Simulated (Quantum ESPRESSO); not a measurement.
# Mo: vibrational entropy S against temperature, fitted and tested on a withheld row

System: Mo, 1 Mo in the cell, space group Im-3m. Cell as run: a = 2.695, b = 2.695, c = 2.695 Å, angles 109.5, 109.5, 109.5°, 1 atoms. From the study “Mo (Im-3m): electron-phonon coupling”.

Method: DFT LDA, scalar-relativistic, plane waves, PseudoDojo norm-conserving pseudopotentials (Quantum ESPRESSO 7.5). Settings shared by all rows: cutoff 80 Ry, 16×16×16 k-mesh, Marzari-Vanderbilt occupations, smearing width 0.02 Ry, 4×4×4 q-mesh, acoustic sum rule “crystal”, DOS mesh 20×20×20. These are harmonic frequencies at zero temperature: anharmonic shifts and linewidths and thermal expansion are left out.

Harmonic thermodynamic functions per atom, summed over the density of states scaled to three modes an atom; melting is ignored.

Computed values, one withheld:

```
temperature (K)  vibrational entropy S (J/mol-atom/K)
              0                                  0.00
             50                                  1.11
            100                                  6.82
            200                                 19.09
            300                                     ?
            400                                 34.85
            500                                 40.23
            600                                 44.67
            700                                 48.45
            800                                 51.74
            900                                 54.65
           1000                                 57.26
```

**Question.** Choose a law, fit it, and give the withheld vibrational entropy S (temperature = 300 K).

**Law.** At high temperature the harmonic entropy is S = 3R [ln(T/θ₀) + 1] + b/T², with kθ₀ the geometric mean of ħω, so S − 3R ln T is a straight line in 1/T² (3R = 24.943 J/(mol K), T in K). Only rows from 300 K up are used. In symbols, S − 3R ln T = c0 + c1 (10⁴/T²), with vibrational entropy S in J/mol-atom/K.

**Fit.** Least squares on 7 rows: the means are 0.026951 for 10⁴/T² and -114.899 for S − 3R ln T; the sums about the means are Sxx = 0.00210642 and Sxy = 0.0179927. So c1 = Sxy/Sxx = 8.5418 and c0 = -114.899 − c1 × 0.026951 = -115.129.

```
temperature (K)    10⁴/T²  S − 3R ln T  computed     fit  computed − fit
            400    0.0625    -114.5975     34.85  34.852          -0.002
            500      0.04    -114.7835     40.23  40.226           0.004
            600  0.027778    -114.8912     44.67  44.669           0.001
            700  0.020408    -114.9562     48.45  48.452          -0.002
            800  0.015625    -114.9969     51.74  51.741          -0.001
            900  0.012346    -115.0249     54.65  54.651          -0.001
           1000      0.01    -115.0429     57.26  57.259           0.001
```

The intercept is 3R (1 − ln θ₀), so θ₀ = exp(1 − c0/3R) = 275 K, or 191 cm⁻¹.

**Prediction.** At temperature = 300 K, 10⁴/T² = 0.11111, the fit gives S − 3R ln T = -114.1799, so the law predicts 28.092 J/mol-atom/K. The computed value is 28.09 J/mol-atom/K, within one unit of its last digit of the prediction. The row lies beyond the fitted rows, so this is an extrapolation.

Measured cost of this study's runs, whether or not they are used above (LDA, Mo, 1 atom, k-mesh 16×16×16, cutoff 80 Ry, q-mesh 4×4×4), on shared hosts:

| program | run | hardware | wall time |
| --- | --- | --- | --- |
| Quantum ESPRESSO's ph.x | phonons by linear response | 4 MPI ranks of Arm Neoverse V1 | 50 min |
| Quantum ESPRESSO's matdyn.x | phonon density of states, Eliashberg function | 1 thread of Arm Neoverse V1 | 49 s |

Each time is that of one step. Some steps read the files of earlier runs, which need not all be listed here.

[Host names and launcher messages were left out of these logs when they were recorded.]

[Logs are printed without paths, hosts, clocks, repeated set-up lines and the standing remarks that a program may print on its own settings, such as how far it seeks lower states.]

[Hosts, paths, dates, database ids (printed as entryN), source tags and the programs' standing remarks are cut or masked in the printed files.]
